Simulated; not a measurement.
# Y (P6_3/mmc, 2 atoms in the cell): optical mode 1 E2g against strain, fitted and tested on a withheld row

System: Y (P6_3/mmc, 2 atoms in the cell), 2 Y in the cell. From the study “Y (P6_3/mmc, 2 atoms in the cell): modes against uniaxial strain along c”.

Method: DFT PBEsol, scalar-relativistic, plane waves, PAW; PAW set soft_1. Settings shared by all rows: cutoff 420 eV, 15×15×8 k-mesh. These are harmonic frequencies at zero temperature: anharmonic shifts, linewidths and thermal expansion are left out. The PAW files were made for PBE; the program adapts parts of them to the functional of the run, but their partial waves stay those of PBE, an approximation that was not tested in this session. Only the zone centre was solved, so an instability at another wavevector cannot show here.

Optical modes are counted from below at rest and tracked from member to member by their patterns, and modes that stay within 0.3 cm⁻¹ of each other stand once; labels, where given, are those at rest; the edges not held and the atoms are relaxed in each cell; all runs use 15×15×8 k points and Methfessel-Paxton smearing of 0.2 eV.

Results; the value marked ? is withheld:

```
strain (%)  optical mode 1 E2g (cm⁻¹)
        -4                      97.46
        -3                      96.32
        -2                      94.63
        -1                      92.46
         0                      89.97
         1                      87.33
         2                      84.69
         3                      82.15
         4                          ?
```

**Question.** What optical mode 1 E2g should the row at strain = 4 % hold? Fit a suitable law to the other rows.

**Law.** A mode that keeps its pattern shifts smoothly with strain, linearly at first; a cubic holds the slope and its change. In symbols, ω = c0 + c1 x + c2 x² + c3 x³, x in %, with optical mode 1 E2g in cm⁻¹.

**Fit.** Least squares on 8 rows gives c0 = 89.9763, c1 = -2.581, c2 = -0.081385 and c3 = 0.024116.

```
strain (%)  computed     fit  computed − fit
        -4     97.46  97.455           0.005
        -3     96.32  96.336          -0.016
        -2     94.63  94.620           0.010
        -1     92.46  92.452           0.008
         0     89.97  89.976          -0.006
         1     87.33  87.338          -0.008
         2     84.69  84.682           0.008
         3     82.15  82.152          -0.002
```

At zero strain the mode shifts by -2.58 cm⁻¹, or -2.87 %, for each percent of strain.

**Prediction.** At strain = 4 % the law predicts 79.894 cm⁻¹. The computed value is 79.78 cm⁻¹, 0.114 below the prediction (0.1 % of it). The row lies beyond the fitted rows, so this is an extrapolation. The miss is 13 times the rms residual of the fit, 0.009.

Measured cost of this study's runs, whether or not they are used above (PBEsol, Y, 2 atoms, k-mesh 15×15×8, cutoff 420 eV), all on 4 threads of Intel Xeon at 2.50GHz (Skylake/Cascade Lake), shared host:

| run | runs | wall time |
| --- | --- | --- |
| cell relaxation | 10 | 22 to 51 s each |
| DFPT phonons | 9 | 59 to 76 s each |

[Logs are printed without paths, hosts, clocks, repeated set-up lines and the standing remarks that a program may print on its own settings, such as how far it seeks lower states.]

[Hosts, paths, dates, database ids (printed as entryN), source tags and the programs' standing remarks are cut or masked in the printed files.]
